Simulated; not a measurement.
## Ti_Mg in MgO (Fm-3m), charge −1

One charge state (−1) of a substitutional impurity in MgO (Fm-3m), run in a cell of 54 host atoms with 1 Mg taken out and 1 Ti put in.

Method: plane-wave PAW DFT, r2SCAN; relaxation and single points of a defect supercell at fixed charge in a uniform background.

## (1) The starting structure

The cell holds 54 atoms: 26 Mg, 27 O and 1 Ti. Cell: a = 8.925 Å, b = 8.925 Å, c = 8.925 Å, α = 60.0°, β = 60.0°, γ = 60.0°. It derives from MgO (space group Fm-3m). Nearest the centre at fractional (0.667, 0.667, 0.333): Ti51 at 0.00 Å, O28 at 2.10 Å, O44 at 2.10 Å, O32 at 2.10 Å, O34 at 2.10 Å, O46 at 2.10 Å, O50 at 2.10 Å, Mg9 at 2.98 Å. The cell carries charge −1.

Screening for the image-charge correction: ε∞ = 3.24, ε0 = 10.37, from a response run on this crystal (DFPT, PBEsol) at that run's own cell.

The cell's shortest repeat is 8.9 Å.

The run is spin-polarised, with the moment locked to 3 μB.

## (2) Geometry, r2SCAN

Each atom starts 0.05 Å or so off its site in a random direction: a symmetric start keeps its symmetry, and would miss off-centre moves and Jahn–Teller distortions. Forces are taken at one point at (¼, ¼, ¼). The cell holds 1 electron more than the neutral one, with a uniform background that keeps it neutral on the whole. The moment is locked at 3 μB to get this spin state; other moments, where tried, are runs of their own.

Contents of qm1_M3.relax/input.yaml:

```yaml
crystal:
  lattice:
    - [0.0, 6.31124291, 6.31124291]
    - [6.31124291, 0.0, 6.31124291]
    - [6.31124291, 6.31124291, 0.0]
  atoms:
    - { symbol: Mg, position: [0.0, 0.0, 0.0] }
    - { symbol: O, position: [0.16666667, 0.16666667, 0.16666667] }
    - { symbol: Mg, position: [0.0, 0.0, 0.33333333] }
    - { symbol: O, position: [0.16666667, 0.16666667, 0.5] }
    - { symbol: Mg, position: [0.0, 0.0, 0.66666667] }
    - { symbol: O, position: [0.16666667, 0.16666667, 0.83333333] }
    - { symbol: Mg, position: [0.0, 0.33333333, 0.0] }
    - { symbol: O, position: [0.16666667, 0.5, 0.16666667] }
    - { symbol: Mg, position: [0.0, 0.33333333, 0.33333333] }
    - { symbol: O, position: [0.16666667, 0.5, 0.5] }
    - { symbol: Mg, position: [0.0, 0.33333333, 0.66666667] }
    - { symbol: O, position: [0.16666667, 0.5, 0.83333333] }
    - { symbol: Mg, position: [0.0, 0.66666667, 0.0] }
    - { symbol: O, position: [0.16666667, 0.83333333, 0.16666667] }
    - { symbol: Mg, position: [0.0, 0.66666667, 0.33333333] }
    - { symbol: O, position: [0.16666667, 0.83333333, 0.5] }
    - { symbol: Mg, position: [0.0, 0.66666667, 0.66666667] }
    - { symbol: O, position: [0.16666667, 0.83333333, 0.83333333] }
    - { symbol: Mg, position: [0.33333333, 0.0, 0.0] }
    - { symbol: O, position: [0.5, 0.16666667, 0.16666667] }
    - { symbol: Mg, position: [0.33333333, 0.0, 0.33333333] }
    - { symbol: O, position: [0.5, 0.16666667, 0.5] }
    - { symbol: Mg, position: [0.33333333, 0.0, 0.66666667] }
    - { symbol: O, position: [0.5, 0.16666667, 0.83333333] }
    - { symbol: Mg, position: [0.33333333, 0.33333333, 0.0] }
    - { symbol: O, position: [0.5, 0.5, 0.16666667] }
    - { symbol: Mg, position: [0.33333333, 0.33333333, 0.33333333] }
    - { symbol: O, position: [0.5, 0.5, 0.5] }
    - { symbol: Mg, position: [0.33333333, 0.33333333, 0.66666667] }
    - { symbol: O, position: [0.5, 0.5, 0.83333333] }
    - { symbol: Mg, position: [0.33333333, 0.66666667, 0.0] }
    - { symbol: O, position: [0.5, 0.83333333, 0.16666667] }
    - { symbol: Mg, position: [0.33333333, 0.66666667, 0.33333333] }
    - { symbol: O, position: [0.5, 0.83333333, 0.5] }
    - { symbol: Mg, position: [0.33333333, 0.66666667, 0.66666667] }
    - { symbol: O, position: [0.5, 0.83333333, 0.83333333] }
    - { symbol: Mg, position: [0.66666667, 0.0, 0.0] }
    - { symbol: O, position: [0.83333333, 0.16666667, 0.16666667] }
    - { symbol: Mg, position: [0.66666667, 0.0, 0.33333333] }
    - { symbol: O, position: [0.83333333, 0.16666667, 0.5] }
    - { symbol: Mg, position: [0.66666667, 0.0, 0.66666667] }
    - { symbol: O, position: [0.83333333, 0.16666667, 0.83333333] }
    - { symbol: Mg, position: [0.66666667, 0.33333333, 0.0] }
    - { symbol: O, position: [0.83333333, 0.5, 0.16666667] }
    - { symbol: Mg, position: [0.66666667, 0.33333333, 0.33333333] }
    - { symbol: O, position: [0.83333333, 0.5, 0.5] }
    - { symbol: Mg, position: [0.66666667, 0.33333333, 0.66666667] }
    - { symbol: O, position: [0.83333333, 0.5, 0.83333333] }
    - { symbol: Mg, position: [0.66666667, 0.66666667, 0.0] }
    - { symbol: O, position: [0.83333333, 0.83333333, 0.16666667] }
    - { symbol: Ti, position: [0.66666667, 0.66666667, 0.33333333], spin: 3.0 }
    - { symbol: O, position: [0.83333333, 0.83333333, 0.5] }
    - { symbol: Mg, position: [0.66666667, 0.66666667, 0.66666667] }
    - { symbol: O, position: [0.83333333, 0.83333333, 0.83333333] }
  host:
    repeats: [3, 3, 3]
    atoms:
      - { symbol: Mg, position: [0.0, 0.0, 0.0] }
      - { symbol: O, position: [0.5, 0.5, 0.5] }
total_charge: -1
basis:
  ecutwfc: 500
  xc_grid: 2
hamiltonian:
  xc: r2scan
  pseudopotentials: { kind: paw, paw: { folder: soft_1 } }
kpoints:
  mp_grid: { grid: [1, 1, 1], shift: [0.25, 0.25, 0.25] }
magnetization:
  spin_polarized: true
  initial_magnetization: 3
  spin_locking: { lock_magnetization: hard }
scf:
  occupations: { method: fixed }
  max_iter: 80
output:
  forces: true
  charged_corrections:
    epsilon: 3.24
    static_epsilon: 10.37
    defect_position: [0.666667, 0.666667, 0.333333]
relax:
  f_tol: 0.02
  max_steps: 80
  random_displacement: { amplitude: 0.05, seed: 245 }
checkpoint:
  write: "../qm1_M3.relax.run"
  compress: false
  write_wavefunctions: true
  write_every: 100000
```

Run with:

```
$ dft run input.yaml --threads 4 --pin off --max-ram 15073MiB --backend cpu --events-out ev --progress --plain --runs-dir out
```

Numbers of over 12 decimals in the logs are rounded to 6 here.

Output:

```text
[... repeated set-up lines and file paths are left out, and long positions are rounded to six places ...]
Warning: This run holds its total moment fixed (magnetization.spin_locking.lock_magnetization: hard) and mixes its density by anderson or broyden (scf.mixing.algorithm, typed or taken by auto). [...]
Engine: dft, x86_64-unknown-linux-gnu
Pseudopotentials: kind: paw
Pseudopotential: Mg, paw, valence charge 10, recommended cutoff 500 eV (meta_gga), soft_1/Mg.paw
Pseudopotential: O, paw, valence charge 6, recommended cutoff 500 eV (meta_gga), soft_1/O.paw
Pseudopotential: Ti, paw, valence charge 12, recommended cutoff 500 eV (meta_gga), soft_1/Ti.paw
Functional definition: r2SCAN
  parameter k0 = 0.174
  parameter k1 = 0.065
  parameter a1 = 4.9479
  exchange = r2scan_x(k0 = k0, k1 = k1, a1 = a1)
  correlation = r2scan_c
Crystal: 54 atoms, lattice volume = 502.776 Å³
Basis set: ecut = 500 eV, 12675 PW (Γ), exchange–correlation on 144×144×144 points (8 copies of the dense FFT grid, shifted against one another)
Bands: 273, of which v1, the nominal top of the filled ones, is band 218 counted from 1 (217 counted from 0)
Symmetry: 1 space group operations
k-points: 1
Non-local potential: Mg, projectors of the file, l = 0: 3, l = 1: 2, l = 2: 1
Non-local potential: O, projectors of the file, l = 0: 2, l = 1: 2, l = 2: 1
Non-local potential: Ti, projectors of the file, l = 0: 3, l = 1: 2, l = 2: 3, l = 3: 1
PAW form: soft (Blöchl's): semilocal exchange-correlation on the pseudo side does not see the compensation charge
PAW frozen core: Mg, regenerated for the run's functional (the file was generated under x = pbe(κ = 0.804, μ = 0.219515), c = pbe(β = 0.066725))
PAW frozen core: O, regenerated for the run's functional (the file was generated under x = pbe(κ = 0.804, μ = 0.219515), c = pbe(β = 0.066725))
PAW frozen core: Ti, regenerated for the run's functional (the file was generated under x = pbe(κ = 0.804, μ = 0.219515), c = pbe(β = 0.066725))
PAW one-centre angular grid: Mg, 302 points (default); XC on 224 Gauss nodes
PAW one-centre angular grid: O, 302 points (default); XC on 160 Gauss nodes
PAW one-centre angular grid: Ti, 590 points (default); XC on 160 Gauss nodes
Initial density: superposition of atomic densities (chi_scale 0.1, normalization cell, long waves kept (reshape's long-wave potential 0.04 eV rms))
Starting moments: Σ|m| = 3 μB on 1 of 54 sites
Initial wavefunctions: pseudopotential atomic-orbital guess
Functional: x = r2scan, c = r2scan; τ floored in thin density (d = 2e-4 eV/Å³)
SCF iter   1: F=—  HF=-68006.402858 eV  |F-HF|=—  |Δ(HF+E_count)|=         —  Δρ=4.53e-2 (↑4.36e-2 ↓4.53e-2)  dr2=3.57e1  dr2_τ=5.81e-1  dr2_m=3.71e-1  M=3.000 μB ∫|m|=3.244 μB  β_m=1.20  ethr=3.10e-3  ⟨swp⟩=5.0  Hψ=1537  notcnv=0  defer=102
preconditioner: auto → Resta (q_TF=auto, 2.663 Å⁻¹)  ε∞=3.2  [insulator: Δε(μ)=1.996 eV  Ē_g=16.645 eV  n_scr=168 (ndim 8)  ℏωp=24.5 eV  f_vac=0.000  ε∞_Penn≈3.2]
spin=Collinear: Resta preconditioning applied to the charge; magnetization (m = ρ↑ − ρ↓) channel mixes plain (no charge-response kernel on spin).
SCF iter   2: F=—  HF=-68009.513553 eV  |F-HF|=—  |Δ(HF+E_count)|=    3.11e0  Δρ=2.93e-2 (↑2.64e-2 ↓2.93e-2)  dr2=1.17e1  dr2_τ=1.08e-1  dr2_m=1.66e-1  M=3.000 μB ∫|m|=3.127 μB  β_m=1.20  ethr=3.10e-3  ⟨swp⟩=2.5  Hψ=978  notcnv=0  defer=107  κ⁻¹=1.0e0(r=1)
SCF iter   3: F=—  HF=-68013.395051 eV  |F-HF|=—  |Δ(HF+E_count)|=    3.88e0  Δρ=2.41e-2 (↑2.41e-2 ↓1.48e-2)  dr2=5.93e0  dr2_τ=8.64e-2  dr2_m=4.11e-1  M=3.000 μB ∫|m|=3.061 μB  β_m=1.20  ethr=2.69e-3  ⟨swp⟩=3.5  Hψ=1133  notcnv=0  defer=107  κ⁻¹=5.8e-2(r=2)
SCF iter   4: F=—  HF=-68013.383323 eV  |F-HF|=—  |Δ(HF+E_count)|=   1.17e-2  Δρ=1.49e-2 (↑1.49e-2 ↓1.38e-2)  dr2=2.81e0  dr2_τ=3.25e-2  dr2_m=1.34e-2  M=3.000 μB ∫|m|=3.080 μB  β_m=1.20  ethr=1.36e-3  ⟨swp⟩=4.5  Hψ=1214  notcnv=0  defer=106  κ⁻¹=1.6e-2(r=3)
SCF iter   5: F=—  HF=-68014.656594 eV  |F-HF|=—  |Δ(HF+E_count)|=    1.27e0  Δρ=2.40e-2 (↑2.40e-2 ↓7.52e-3)  dr2=5.94e0  dr2_τ=1.07e-1  dr2_m=6.12e-1  M=3.000 μB ∫|m|=3.154 μB  β_m=1.20  ethr=6.45e-4  ⟨swp⟩=3.5  Hψ=1204  notcnv=0  defer=107  κ⁻¹=4.1e-3(r=4)
SCF iter   6: F=—  HF=-68015.067551 eV  |F-HF|=—  |Δ(HF+E_count)|=   4.11e-1  Δρ=1.16e-2 (↑1.16e-2 ↓3.41e-3)  dr2=1.29e0  dr2_τ=1.65e-2  dr2_m=1.52e-1  M=3.000 μB ∫|m|=3.060 μB  β_m=1.20  ethr=6.45e-4  ⟨swp⟩=3.5  Hψ=1210  notcnv=0  defer=105  κ⁻¹=1.8e-3(r=5)
SCF iter   7: F=—  HF=-68015.014621 eV  |F-HF|=—  |Δ(HF+E_count)|=   5.29e-2  Δρ=6.26e-3 (↑6.26e-3 ↓1.86e-3)  dr2=3.96e-1  dr2_τ=4.77e-3  dr2_m=4.17e-2  M=3.000 μB ∫|m|=3.058 μB  β_m=1.20  ethr=2.96e-4  ⟨swp⟩=3.5  Hψ=1202  notcnv=0  defer=107  κ⁻¹=3.0e-4(r=6)
SCF iter   8: F=—  HF=-68014.982150 eV  |F-HF|=—  |Δ(HF+E_count)|=   3.25e-2  Δρ=2.79e-3 (↑2.79e-3 ↓1.13e-3)  dr2=8.45e-2  dr2_τ=8.51e-4  dr2_m=7.48e-3  M=3.000 μB ∫|m|=3.058 μB  β_m=1.20  ethr=9.09e-5  ⟨swp⟩=3.5  Hψ=842  notcnv=0  defer=107  κ⁻¹=7.3e-5(r=7)
SCF iter   9: F=—  HF=-68014.983322 eV  |F-HF|=—  |Δ(HF+E_count)|=   1.17e-3  Δρ=7.77e-4 (↑7.77e-4 ↓4.51e-4)  dr2=6.46e-3  dr2_τ=7.66e-5  dr2_m=4.83e-4  M=3.000 μB ∫|m|=3.058 μB  β_m=1.20  ethr=1.94e-5  ⟨swp⟩=3.5  Hψ=978  notcnv=0  defer=107  κ⁻¹=1.1e-5(r=8)
SCF iter  10: F=—  HF=-68014.985320 eV  |F-HF|=—  |Δ(HF+E_count)|=   2.00e-3  Δρ=5.95e-4 (↑5.95e-4 ↓2.62e-4)  dr2=3.55e-3  dr2_τ=4.21e-5  dr2_m=3.13e-4  M=3.000 μB ∫|m|=3.058 μB  β_m=1.20  ethr=1.48e-6  ⟨swp⟩=2.0  Hψ=835  notcnv=0  defer=107  κ⁻¹=7.4e-6(r=8)
SCF iter  11: F=—  HF=-68014.985622 eV  |F-HF|=—  |Δ(HF+E_count)|=   3.02e-4  Δρ=2.29e-4 (↑2.29e-4 ↓1.69e-4)  dr2=4.69e-4  dr2_τ=4.46e-6  dr2_m=1.33e-5  M=3.000 μB ∫|m|=3.058 μB  β_m=1.20  ethr=8.16e-7  ⟨swp⟩=3.0  Hψ=838  notcnv=0  defer=107  κ⁻¹=3.1e-6(r=8)
SCF iter  12: F=—  HF=-68014.985763 eV  |F-HF|=—  |Δ(HF+E_count)|=   1.41e-4  Δρ=2.04e-4 (↑2.04e-4 ↓1.25e-4)  dr2=3.35e-4  dr2_τ=3.11e-6  dr2_m=1.99e-5  M=3.000 μB ∫|m|=3.059 μB  β_m=1.20  ethr=1.08e-7  ⟨swp⟩=2.5  Hψ=837  notcnv=0  defer=107  κ⁻¹=1.2e-6(r=8)
SCF iter  13: F=—  HF=-68014.985909 eV  |F-HF|=—  |Δ(HF+E_count)|=   1.46e-4  Δρ=1.75e-4 (↑1.75e-4 ↓8.21e-5)  dr2=2.27e-4  dr2_τ=3.17e-6  dr2_m=2.10e-5  M=3.000 μB ∫|m|=3.059 μB  β_m=1.20  ethr=7.69e-8  ⟨swp⟩=2.5  Hψ=888  notcnv=0  defer=107  κ⁻¹=6.8e-7(r=8)
SCF iter  14: F=—  HF=-68014.985986 eV  |F-HF|=—  |Δ(HF+E_count)|=   7.71e-5  Δρ=1.01e-4 (↑1.01e-4 ↓5.05e-5)  dr2=4.85e-5  dr2_τ=7.65e-7  dr2_m=4.60e-6  M=3.000 μB ∫|m|=3.058 μB  β_m=1.20  ethr=5.23e-8  ⟨swp⟩=2.5  Hψ=836  notcnv=0  defer=107  κ⁻¹=6.2e-6(r=8)
[...]
relax step   5: F+E_penalty+E_count = -68015.47870102 eV  Δ(F+E_penalty+E_count) = +6.717e-1 eV  max|allowed force component| = 1.234e0 eV/Å  Δτ_max = 0.1960 Å  (9 SCF iters, dr2 threshold 1.53e-5 eV, rejected (line search))
relax step   6: F+E_penalty+E_count = -68016.19065939 eV  Δ(F+E_penalty+E_count) = -4.025e-2 eV  max|allowed force component| = 1.143e-1 eV/Å  Δτ_max = 0.0271 Å  (12 SCF iters, accepted)
relax step   7: F+E_penalty+E_count = -68016.19484396 eV  Δ(F+E_penalty+E_count) = -4.185e-3 eV  max|allowed force component| = 1.708e-2 eV/Å  Δτ_max = 0.0122 Å  (8 SCF iters, dr2 threshold 1.12e-6 eV, accepted)
iter 1 solved again at ethr=2.13e-10 eV; its pass at ethr=3.10e-3 eV (dr2=9.27e-7 eV) is discarded
SCF iter   1: F=—  HF=-68016.194844 eV  |F-HF|=—  |Δ(HF+E_count)|=         —  Δρ=8.58e-6 (↑8.58e-6 ↓6.35e-6)  dr2=9.27e-7  dr2_τ=1.67e-8  dr2_m=6.12e-8  M=3.000 μB ∫|m|=3.093 μB  β_m=1.20  ethr=2.13e-10  ⟨swp⟩=1.0  Hψ=1332  notcnv=0  defer=97
SCF iter   2: F=—  HF=-68016.194844 eV  |F-HF|=—  |Δ(HF+E_count)|=   1.23e-7  Δρ=4.86e-6 (↑4.82e-6 ↓4.86e-6)  dr2=5.30e-7  dr2_τ=4.52e-9  dr2_m=5.03e-9  M=3.000 μB ∫|m|=3.093 μB  β_m=1.20  ethr=2.13e-10  ⟨swp⟩=2.0  Hψ=822  notcnv=0  defer=97  κ⁻¹=1.0e0(r=1)
SCF iter   3: F=—  HF=-68016.194844 eV  |F-HF|=—  |Δ(HF+E_count)|=   6.81e-8  Δρ=3.37e-6 (↑3.37e-6 ↓2.90e-6)  dr2=1.57e-7  dr2_τ=3.20e-9  dr2_m=9.56e-9  M=3.000 μB ∫|m|=3.093 μB  β_m=1.20  ethr=1.22e-10  ⟨swp⟩=2.0  Hψ=832  notcnv=0  defer=97  κ⁻¹=1.3e-1(r=2)
SCF iter   4: F=-68016.194844 eV  HF=-68016.194844 eV  |F-HF|=2.45e-8  |Δ(HF+E_count)|=   1.94e-8  Δρ=2.13e-6 (↑2.05e-6 ↓2.13e-6)  dr2=8.04e-8  dr2_τ=9.66e-10  dr2_m=4.68e-10  M=3.000 μB ∫|m|=3.093 μB  ethr=2.30e-11  ⟨swp⟩=4.0  Hψ=1356  notcnv=0
SCF 8 converged in 4 iterations: F = -68016.194844 eV  dr2 = 8.04e-8
relax step   8: F+E_penalty+E_count = -68016.19484438 eV  Δ(F+E_penalty+E_count) = -4.194e-7 eV  max|allowed force component| = 1.733e-2 eV/Å  Δτ_max = 0.0000 Å  (4 SCF iters, accepted)
NSCF: frozen V_eff on 1 k-points
the band table was solved once a step of the walk had ended and its energy, with any forces and stress, was formed, with the checks that follow a solve (2261 applications of the Hamiltonian). They found nothing against the state; [...]
iter 1 solved again at ethr=1.85e-11 eV; its pass at ethr=3.10e-3 eV (dr2=8.04e-8 eV) is discarded
SCF iter   1: F=—  HF=-68016.194844 eV  |F-HF|=—  |Δ(HF+E_count)|=         —  Δρ=2.13e-6 (↑2.05e-6 ↓2.13e-6)  dr2=8.04e-8  dr2_τ=9.66e-10  dr2_m=4.67e-10  M=3.000 μB ∫|m|=3.093 μB  β_m=1.20  ethr=1.85e-11  ⟨swp⟩=1.0  Hψ=1516  notcnv=0
SCF iter   2: F=-68016.194844 eV  HF=-68016.194844 eV  |F-HF|=1.56e-8  |Δ(HF+E_count)|=   1.44e-8  Δρ=1.63e-6 (↑1.63e-6 ↓1.60e-6)  dr2=5.12e-8  dr2_τ=5.61e-10  dr2_m=1.14e-10  M=3.000 μB ∫|m|=3.093 μB  ethr=1.85e-11  ⟨swp⟩=3.0  Hψ=1105  notcnv=0
SCF 9 converged in 2 iterations: F = -68016.194844 eV  dr2 = 5.12e-8
NSCF: frozen V_eff on 1 k-points
the band table was solved once a step of the walk had ended and its energy, with any forces and stress, was formed, with the checks that follow a solve (1590 applications of the Hamiltonian). They found nothing against the state; [...]
SCF converged after 2 iterations
Stability not checked: this state was not tested for a lower state beside it, because the mixer in use, unlike msr1, does not test its closes by its own steps (another_mixer; see scf.mixing.algorithm and scf.lower_state_search)
Magnetization: 3.0000 μB (219.0000 up, 216.0000 down)
Absolute magnetization: 3.0959 μB (∫|ρ↑−ρ↓|, with the PAW one-centre terms)
Spin contamination: 0.0061 ħ² per cell (⟨S²⟩ above its minimum at these occupations)
Per-site moments (μB) at R_I (Å): [(0.000456696, 0.820602), (0.00149173, 0.867147), (0.000348005, 0.866159), [... 51 left out ...]
Free energy (F): -68016.194844 eV
Harris-Foulkes:  -68016.194844 eV  (|F-HF|=1.56e-8)
Internal energy: -68016.194844 eV  (E = F + TS)
E sigma→0 (E₀):  -68016.194844 eV
Fermi energy:    13.710013 (↑ 13.710013, ↓ 7.844707) eV
--- Per-component energies (eV) ---
  E_band       = -8214.694909
  E_kinetic    = 6841.996556
  E_local      = -45013.674752  (includes V_loc(G=0)·N_el)
  E_nonlocal   = 6536.528132
  E_hartree    = 15028.515548
  E_xc         = -2762.301430
  E_vxc        = -3977.895170  (∫ρ·V_xc dr)
  E_paw        = -13421.148575  (= ΣΔE_a)
  E_vpaw       = -2912.553434  (= ΣTr[D̂ρ^β])
  E_aug_tail   = 0.007318  (compensation charges beyond the density's cutoff)
  E_vtau       = 253.864887  (kinetic-family band-sum trace: ∫τ·v_τ [+ j·A + Jᵃ·Aᵃ] dr)
  E_ewald      = -35224.320366
  E_core_change = -1.797277  (= ΣΔE_core)
  E_smearing   = -0.000000  (= −TS)
  E_closure    = -0.000000  (closes the sum)
  E_deformation_potential = -18.630647  (in the stress; not in F)
  Σ components = -68016.194844   (vs F -68016.194844, Δ=0.00e0)
--- Forces (eV/Å), atoms counted from 1 ---
  atom   1  Mg    -0.00272525     0.00584795    -0.00351149
  atom   2  O     -0.00032268     0.00348555     0.00174268
  [... 25 atoms left out ...]
  atom  28  O      0.01437653     0.00138669    -0.00632033
  [... 3 atoms left out ...]
  atom  32  O     -0.00123750    -0.01475752     0.00141028
  [... 1 atom left out ...]
  atom  34  O      0.01241882     0.00075290    -0.01363159
  atom  35  Mg     0.00270613     0.00157037    -0.00536245
  [... 8 atoms left out ...]
  atom  44  O     -0.00687552    -0.00088034     0.01795540
  [... 1 atom left out ...]
  atom  46  O     -0.00007176     0.01616332     0.00126356
  atom  47  Mg    -0.00381878    -0.00433391     0.00497563
  [... 2 atoms left out ...]
  atom  50  O     -0.01788079     0.00105759     0.00491860
  atom  51  Ti     0.00616788     0.00473544    -0.00010459
  [... 1 atom left out ...]
  atom  53  Mg    -0.00060960     0.00399717     0.00402279
  [... 1 atom left out ...]
  max |Σ_I F_I| component: 4.50e-2 eV/Å
--- Charged-cell corrections in eV (Makov–Payne, q = -1.000 e, ε = 10.370) ---
  F (periodic)     = -68016.194844  (uncorrected; the corrections below are reported, never added to it)
  E_corr1          = +0.252188  (monopole, q²α_M/2εL)
  F Makov-Payne    = -68015.942656  (F + E_corr1; no measured alignment; for a localised charge, not one spread in a band: unchecked)
  no potential alignment in this run, which stands beside a crystal: run the host's input off dft write-host-input, and read the two finished runs by dft place-levels (neither reads a slab, a wire or a sheet, whose cell leaves a vacuum)
--- Band table (eV) ---
  k-point 0 ↑: bands = ["-67.1930", "-67.1913", "-67.1837", "-67.1826", [... 265 left out ...] "21.4321", "21.5309", "21.5436", "21.5547"]
  k-point 0 ↓: bands = ["-67.1928", "-67.1911", "-67.1834", "-67.1824", [... 265 left out ...] "21.5651", "21.6174", "21.6927", "21.7322"]
--- Relaxed structure (8 steps of the walk, 7 accepted, 0 SCFs on fresh bases) ---
  F+E_penalty+E_count = -68016.19484438 eV   max|allowed force component| = 1.733e-2 eV/Å
  atoms:
    - { symbol: Mg, position: [0.001789, 0.000766, -0.001425] }
    - { symbol: O, position: [0.167902, 0.166494, 0.166235] }
    [... 25 atoms left out ...]
    - { symbol: O, position: [0.492845, 0.488795, 0.510361] }
    [... 3 atoms left out ...]
    - { symbol: O, position: [0.491627, 0.845400, 0.156580] }
    [... 1 atom left out ...]
    - { symbol: O, position: [0.490330, 0.844321, 0.507737] }
    - { symbol: Mg, position: [0.336959, 0.666576, 0.663722] }
    [... 8 atoms left out ...]
    - { symbol: O, position: [0.845557, 0.488689, 0.157764] }
    [... 1 atom left out ...]
    - { symbol: O, position: [0.844157, 0.487748, 0.508954] }
    - { symbol: Mg, position: [0.667978, 0.334394, 0.664787] }
    [... 2 atoms left out ...]
    - { symbol: O, position: [0.842951, 0.844408, 0.155172] }
    - { symbol: Ti, position: [0.667952, 0.666544, 0.332659] }
    [... 1 atom left out ...]
    - { symbol: Mg, position: [0.667720, 0.666484, 0.663030] }
    [... 1 atom left out ...]
```

The job ended after 4.7 min (4 threads of Intel Xeon Platinum 8259CL at 2.50GHz (Skylake/Cascade Lake), shared host; peak memory 2.6 GiB).

The steps of the relaxation:

| step | energy less that of the first step (eV) | largest force component (eV/Å) |
| --- | --- | --- |
| 1 | 0.0000 | 1.7968 |
| 2 | -0.6915 | 1.1898 |
| 3 | -0.9102 | 1.2304 |
| 4 | -1.1642 | 0.3901 |
| 5 | -0.4925 | 1.2344 |
| 6 | -1.2044 | 0.1143 |
| 7 | -1.2086 | 0.0171 |
| 8 | -1.2086 | 0.0173 |

Relaxation step 5 was tried and not accepted.

The atoms that moved most (Å, from the sites as typed, ahead of the random displacement, the mean shift of all atoms taken out):

| atom | dx | dy | dz | length |
| --- | --- | --- | --- | --- |
| O44 | -0.123 | 0.017 | -0.001 | 0.124 |
| O50 | 0.002 | -0.016 | 0.123 | 0.124 |
| O28 | -0.001 | 0.016 | -0.123 | 0.124 |
| O34 | 0.122 | -0.017 | 0.001 | 0.124 |
| O32 | 0.017 | -0.121 | 0.016 | 0.123 |
| O46 | -0.017 | 0.120 | -0.016 | 0.123 |
| Mg15 | -0.002 | -0.021 | -0.020 | 0.029 |
| Mg49 | 0.020 | 0.021 | 0.002 | 0.029 |

The largest force component ends at 0.0173 eV/Å, within the tolerance of 0.02 eV/Å. The energy fell by 1.21 eV, counted from the randomly displaced start.

Neighbours of Ti51 at the end:

| atom | distance (Å) |
| --- | --- |
| O32 | 2.224 |
| O46 | 2.225 |
| O44 | 2.226 |
| O34 | 2.227 |
| O28 | 2.227 |
| O50 | 2.227 |
| Mg49 | 2.945 |
| Mg33 | 2.947 |
| Mg15 | 2.947 |
| Mg53 | 2.947 |
| Mg13 | 2.953 |
| Mg35 | 2.955 |
| Mg45 | 2.955 |
| Mg39 | 2.956 |
| Mg37 | 2.964 |
| Mg9 | 2.964 |

(Continued in part 2 of 2.)

[Logs are printed without paths, hosts, clocks, repeated set-up lines and the standing remarks that a program may print on its own settings, such as how far it seeks lower states.]

[Hosts, paths, dates, database ids (printed as entryN), source tags and the programs' standing remarks are cut or masked in the printed files.]

[A defect's name tells the site on which it was built; relaxed atoms can leave that site.]

[For some hosts the program warned that the k-mesh of the response run may be too coarse for force constants and the static dielectric constant; such warnings are not shown here.]
